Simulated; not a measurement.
# The self-interstitial O_i (6-fold void) in In6TeO12 (R-3) at charge +1, part 2 of 2

One charge state (+1) of a self-interstitial in In6TeO12 (R-3), run in a cell of 57 host atoms with 1 O put in.

Plane-wave PAW DFT, LDA; relaxation and single points of a defect supercell at fixed charge in a uniform background.

So far: The structure; Relaxation, LDA.

## 2. Relaxation, LDA (continued)

Level of this step: plane-wave PAW DFT, LDA; relaxation of all atoms of a defect supercell at fixed charge in a uniform background.

The steps of the relaxation:

```csv
step,energy less that of the first step (eV),largest force component (eV/Å)
1,0.0000,2.5059
2,-1.0219,1.1178
3,-1.3032,0.2859
4,-1.4885,0.9164
5,-1.8205,1.6585
6,-2.2703,1.8878
7,-2.6568,1.4707
8,-2.9215,1.2986
9,-3.2072,1.4377
10,-3.3535,0.4733
11,-3.4190,0.2876
12,-3.4349,0.2160
13,-3.4571,0.0808
14,-3.4598,0.0293
15,-3.4578,0.0741
16,-3.4607,0.0131
```

Relaxation step 15 was tried and not accepted.

The atoms that moved most (Å, from the sites as typed, ahead of the random displacement, the mean shift of all atoms taken out):

```
atom      dx      dy      dz  length
 O58  -0.981   0.266   1.220   1.588
In10   0.185   0.328   0.082   0.386
 O39  -0.256  -0.262  -0.097   0.379
 In3   0.125  -0.231  -0.095   0.279
In18  -0.020   0.079  -0.184   0.201
 O57   0.110  -0.121   0.022   0.164
 O52   0.116   0.083   0.042   0.148
 In8  -0.101   0.101   0.037   0.147
```

The largest force component ends at 0.0131 eV/Å, within the tolerance of 0.02 eV/Å. The energy fell by 3.46 eV, counted from the randomly displaced start.

Neighbours of O58 at the end:

```
atom  distance (Å)
 O39         1.347
In10         2.139
 In3         2.256
 O55         2.592
 O27         2.613
 O40         2.617
 O52         2.669
 O36         2.861
 O51         2.863
 O33         2.884
```

Among the atoms that came to bonding distance: O39–O58 1.35 Å (from 2.18).

## 3. Single point on the relaxed structure

This run also reports how far each state near the gap is spread, and the spin density at the nuclei.

qp1_M1.point/input.yaml

```yaml
crystal:
  checkpoint: "../qp1_M1.relax.run"
  host: checkpoint
total_charge: 1
basis:
  ecutwfc: 420
  xc_grid: 2
hamiltonian:
  xc: lda
kpoints:
  mp_grid: { grid: [1, 1, 1] }
magnetization:
  spin_polarized: true
  initial_magnetization: 1
  spin_locking: { lock_magnetization: hard }
scf:
  occupations: { method: fermi_dirac, width: 0.01 }
  max_iter: 80
output:
  forces: true
  eigenvalues: true
  charged_corrections:
    epsilon: [4.84, 4.84, 4.75]
    static_epsilon: [15.58, 15.58, 14.15]
    defect_position: [0.0, 1.0, 0.5]
  eigenstates: { localisation: true }
  populations: true
  efg: {}
checkpoint:
  write: "../qp1_M1.point.run"
  compress: false
  write_wavefunctions: false
  write_every: 100000
```

On the command line:

```sh
dft run input.yaml --threads 4 --pin off --max-ram 6594MiB --backend cpu --events-out ev --progress --plain --runs-dir out
```

Numbers of over 12 decimals in the logs are rounded to 6 here.

The program printed:

```text
[...]
crystal.checkpoint: the structure is that of <dir>, a `relax` run, at its step 16: its result, under lda at a charge of 1 e; 58 atoms read, 2 with a starting moment; this run starts in the magnetic order that was found there; [...]
In, Te: output.efg is read without spin–orbit coupling, which moves field gradients at and beside such atoms by some per cent and up to a factor of two; PAW files take it under magnetization.noncollinear and magnetization.spin_orbit
[...]
Crystal: 58 atoms, lattice volume = 682.384 Å³
Basis set: ecut = 420 eV, 13385 PW (Γ), exchange–correlation on 128×128×120 points (8 copies of the dense FFT grid, shifted against one another)
Bands: 310, of which v1, the nominal top of the filled ones, is band 252 counted from 1 (251 counted from 0)
Symmetry: 1 space group operations
[...]
k-points: 1
[...]
Starting moments: Σ|m| = 1 μB on 2 of 58 sites
[...]
SCF iter   1: F=—  HF=-139279.351005 eV  |F-HF|=—  |Δ(HF+E_count)|=         —  Δρ=5.00e-2 (↑5.00e-2 ↓4.74e-2)  dr2=1.03e2  dr2_m=2.20e-1  M=1.000 μB ∫|m|=1.041 μB  β_m=0.30  ethr=3.10e-3  ⟨swp⟩=6.0  Hψ=2596  notcnv=0
[...]
SCF iter  15: F=-139257.009657 eV  HF=-139257.009657 eV  |F-HF|=7.97e-9  |Δ(HF+E_count)|=   4.51e-9  Δρ=9.03e-7 (↑5.09e-7 ↓9.03e-7)  dr2=1.18e-8  dr2_m=7.98e-10  M=1.000 μB ∫|m|=1.075 μB  ethr=1.30e-11  ⟨swp⟩=3.0  Hψ=1599  notcnv=0
SCF 1 converged in 15 iterations: F = -139257.009657 eV  dr2 = 1.18e-8
[...]
SCF converged after 15 iterations
[...]
Magnetization: 1.0000 μB (252.0000 up, 251.0000 down)
Absolute magnetization: 1.0780 μB (∫|ρ↑−ρ↓|, with the PAW one-centre terms)
[...]
Per-site moments (μB) at R_I (Å): [(0.00154605, 0.852457), (-5.1383759454595765e-6, 0.850259), (-1.0743839181290398e-5, 0.842098), [... 55 left out ...]
Free energy (F): -139257.009657 eV
[...]
Internal energy: -139257.009657 eV  (E = F + TS)
E sigma→0 (E₀):  -139257.009657 eV
Fermi energy:    9.626610 (↑ 10.099258, ↓ 9.626379) eV
[...]
--- Forces (eV/Å), atoms counted from 1 ---
  atom   1  In     0.00105100    -0.00059870    -0.00106628
  atom   2  In    -0.00027586     0.00099051    -0.00091362
  [... 1 atom left out ...]
  atom   4  In    -0.00080911     0.00658853    -0.00668428
  [... 4 atoms left out ...]
  atom   9  In     0.00929574    -0.00199792     0.00437703
  [... 3 atoms left out ...]
  atom  13  In    -0.00773091    -0.00055944    -0.00640892
  [... 19 atoms left out ...]
  atom  33  O     -0.00284614     0.00112667    -0.00590375
  [... 2 atoms left out ...]
  atom  36  O      0.00596063     0.00192005    -0.00128455
  [... 2 atoms left out ...]
  atom  39  O      0.00807753    -0.01269815     0.00322428
  atom  40  O     -0.00523836    -0.00180702    -0.00194893
  [... 8 atoms left out ...]
  atom  49  O     -0.00542199     0.00298728    -0.00327217
  [... 5 atoms left out ...]
  atom  55  O     -0.00008499    -0.00818628     0.00569775
  [... 2 atoms left out ...]
  atom  58  O     -0.00458506     0.00508637    -0.00736111
  max |Σ_I F_I| component: 1.07e-4 eV/Å
--- PAW observables at the nuclei: V_zz in 10²¹ V/m², potentials from the cell's mean, atoms counted from 1 ---
  [... 6 lines on atoms farther from the defect left out ...]
  atom   4  In V_zz =   -15.864037   η = 0.6624   by run symmetry: allowed
            electrostatic potential = -7941.720346 V   contact ρ = 1128375.620680 e/Å³   contact ρ_s (e/Å³): all electrons -0.049893, valence -0.048699
  [... 8 lines on atoms farther from the defect left out ...]
  atom   9  In V_zz =   -14.868640   η = 0.3693   by run symmetry: allowed
[...]
atom  13  In V_zz =   -14.710266   η = 0.6762   by run symmetry: allowed
[...]
atom  33  O  V_zz =    -2.482592   η = 0.9078   by run symmetry: allowed
[...]
atom  36  O  V_zz =    -2.014742   η = 0.2567   by run symmetry: allowed
[...]
atom  39  O  V_zz =   +22.588535   η = 0.5970   by run symmetry: allowed
[...]
atom  40  O  V_zz =    +1.908145   η = 0.6182   by run symmetry: allowed
[...]
atom  49  O  V_zz =    -1.851179   η = 0.7880   by run symmetry: allowed
[...]
atom  55  O  V_zz =    +2.803184   η = 0.9892   by run symmetry: allowed
[...]
atom  58  O  V_zz =   +23.886697   η = 0.7597   by run symmetry: allowed
[...]
F Makov-Payne    = n/a  (the rows are of the electrons' constant alone; dft place-levels tells what screens the charge)
[...]
--- Band table (eV) ---
[...]
--- Löwdin populations: 58 sites ---
  site symbol       q [e]    m [muB]
     0     In     11.8549     0.0005
     1     In     11.8525    -0.0005
  [... 1 atom left out ...]
     3     In     11.8531    -0.0012
  [... 4 atoms left out ...]
     8     In     11.8545    -0.0000
  [... 3 atoms left out ...]
    12     In     11.8399    -0.0004
  [... 19 atoms left out ...]
    32      O      6.7052    -0.0001
  [... 2 atoms left out ...]
    35      O      6.6962     0.0131
  [... 2 atoms left out ...]
    38      O      6.2060     0.2570
    39      O      6.7014     0.0149
  [... 8 atoms left out ...]
    48      O      6.7024     0.0022
  [... 5 atoms left out ...]
    54      O      6.6925     0.0448
  [... 2 atoms left out ...]
    57      O      6.1486     0.4662
  spilling = 0.004136 (of n_electrons = 503.000000)
```

It took 27 s on 4 threads of Arm Neoverse V2, shared host; peak memory 1.4 GiB.

States next to the filling edge at the first k-point, on the run's own zero (eigenstates.tsv). The participation number counts the atoms that a state is spread over, of 58; bands count from 0.

| spin | band | energy (eV) | occupation | participation | largest share on | share |
| --- | --- | --- | --- | --- | --- | --- |
| down | 245 | 9.215 | 1.00 | 29.0 | O34 | 0.07 |
| down | 246 | 9.222 | 1.00 | 20.9 | O49 | 0.10 |
| down | 247 | 9.254 | 1.00 | 23.8 | O41 | 0.09 |
| down | 248 | 9.269 | 1.00 | 19.8 | O29 | 0.08 |
| down | 249 | 9.400 | 1.00 | 22.4 | O37 | 0.09 |
| down | 250 | 9.423 | 1.00 | 9.8 | O58 | 0.22 |
| down | 251 | 9.829 | 0.00 | 4.2 | O58 | 0.42 |
| down | 252 | 10.818 | 0.00 | 56.3 | Te19 | 0.03 |
| down | 253 | 13.281 | 0.00 | 17.1 | Te19 | 0.13 |
| down | 254 | 13.400 | 0.00 | 16.9 | Te21 | 0.15 |
| down | 255 | 14.116 | 0.00 | 31.4 | Te20 | 0.07 |
| up | 246 | 9.206 | 1.00 | 27.4 | O33 | 0.06 |
| up | 247 | 9.242 | 1.00 | 23.5 | O41 | 0.08 |
| up | 248 | 9.247 | 1.00 | 24.2 | O32 | 0.08 |
| up | 249 | 9.272 | 1.00 | 24.2 | O42 | 0.08 |
| up | 250 | 9.291 | 1.00 | 19.3 | O52 | 0.12 |
| up | 251 | 9.394 | 1.00 | 22.1 | O34 | 0.09 |
| up | 252 | 10.805 | 0.00 | 56.2 | Te19 | 0.03 |
| up | 253 | 13.271 | 0.00 | 17.1 | Te19 | 0.13 |
| up | 254 | 13.389 | 0.00 | 17.0 | Te21 | 0.15 |
| up | 255 | 14.104 | 0.00 | 32.1 | Te20 | 0.07 |
| up | 256 | 14.243 | 0.00 | 47.7 | In18 | 0.05 |

Under LDA at the zone centre alone, the highest filled state is spin down, spread over 10 of 58 atoms, and the lowest empty one, 0.41 eV above it, is spin down, spread over 4 of 58 atoms.

Löwdin populations of the atoms near the centre, and their excess over far atoms of the same element, which can also hold differences between inequivalent host sites (the log counts sites from 0):

```
atom  distance from the centre (Å)  electrons  excess
 O58                          1.59      6.149  -0.579
 O55                          2.16      6.693  -0.035
 O36                          2.18      6.696  -0.031
 O49                          2.18      6.702  -0.025
 O40                          2.22      6.701  -0.026
 O33                          2.27      6.705  -0.022
 O39                          2.38      6.206  -0.521
In13                          2.51     11.840  -0.013
```

The largest moments in the atoms' spheres: O58 0.30, O39 0.17, O27 0.04, O44 0.04, O55 0.04, O23 0.03 μB.

Contact couplings A = (2/3) μ0 ge μB gN μN ρs / (2S h), for each element's most abundant magnetic isotope:

```
atom  isotope  distance from the centre (Å)  contact spin density (e/Å³)  A (MHz)
In10    115In                          2.81                       -0.382    -55.7
Te21    125Te                          5.60                       -0.115     24.2
Te19    125Te                          4.40                        0.104    -21.8
In12    115In                          5.51                       -0.109    -16.0
 O58      17O                          1.59                        0.163    -14.6
Te20    125Te                          5.55                      -0.0667     14.1
 O44      17O                          4.66                        0.113    -10.1
In18    115In                          2.69                      -0.0679     -9.9
 In1    115In                          4.27                       0.0639      9.3
 O39      17O                          2.38                        0.103     -9.3
```

From the caveats of place-levels on the LDA run of this state at the zone centre alone, each cut to its opening words:

- charge +1 (1 μB): how wide its charge is, is not read beside other atoms or cores, and a band state would take no correction
- charge +1 (1 μB): its only k-point is the zone centre, where a defect's energies can be off by tenths of an eV or more
- charge +1 (1 μB): its alignment with the host at atomic sites is doubtful: the mean over the far sites moves by -0.1074 eV from their farther parts to their nearer, more than [...]
- charge +1 (1 μB): the far atoms show a dipole or second moment of the defect's charge, for which the correction takes or leaves out 0.077 eV: further moments aren't read, and [...]
- charge +1 (1 μB): it set out from the moments of a save, which an earlier run chose

## 4. Summary of results

* charge: +1
* total moment: 1.00 μB, locked in the input
* energy gained in the first finished relaxation of this state as set up: 3.46 eV, from the start as set up
* largest displacement from the places given at the start: 1.59 Å
* neighbours of O58: O 1.35, In 2.14, In 2.26, O 2.59, O 2.61, O 2.62, O 2.67 Å
* correction by place-levels, image charge and alignment (LDA): 0.25 eV
* highest filled state at the first k-point: spin down, spread over 10 of 58 atoms
* lowest empty state at the first k-point: 0.41 eV above it, spin down, spread over 4 of 58 atoms
* largest moment in an atom's sphere: 0.30 μB on O58
* largest contact hyperfine coupling: -56 MHz (115In, In10)

In words: At charge +1 the cell relaxes by 3.46 eV from its start (a figure that depends in part on that start) in its first finished relaxation; after the last one (LDA) atoms stand up to 1.59 Å from the places given at the start; at the first k-point the highest filled state is spread over 10 of 58 atoms and the lowest empty one lies 0.41 eV above it. place-levels (LDA) holds charge +1 at 1 μB, and puts (+1/0) at 0.32 eV above the valence top, with a gap of 1.33 eV. The energy fell by 3.461 eV from the randomly displaced start; against the sites as typed, O58 ends farthest off, by 1.59 Å, once the mean shift is taken out. O58 ends 1.59 Å from where it was put, so the defect's name tells the start alone. What this leaves open: sampling at the zone centre alone can move energies of charged and open-shell states by tenths of an eV or more in cells of this size; the images are only 8.9 Å apart; LDA makes the gap too small and tends to spread out bound carriers; spin–orbit coupling, which can matter with heavy atoms, is left out.

[Logs are printed without paths, hosts, clocks, repeated set-up lines and the standing remarks that a program may print on its own settings, such as how far it seeks lower states.]

[Hosts, paths, dates, database ids (printed as entryN), source tags and the programs' standing remarks are cut or masked in the printed files.]

[A defect's name tells the site on which it was built; relaxed atoms can leave that site.]

[For some hosts the program warned that the k-mesh of the response run may be too coarse for force constants and the static dielectric constant; such warnings are not shown here.]
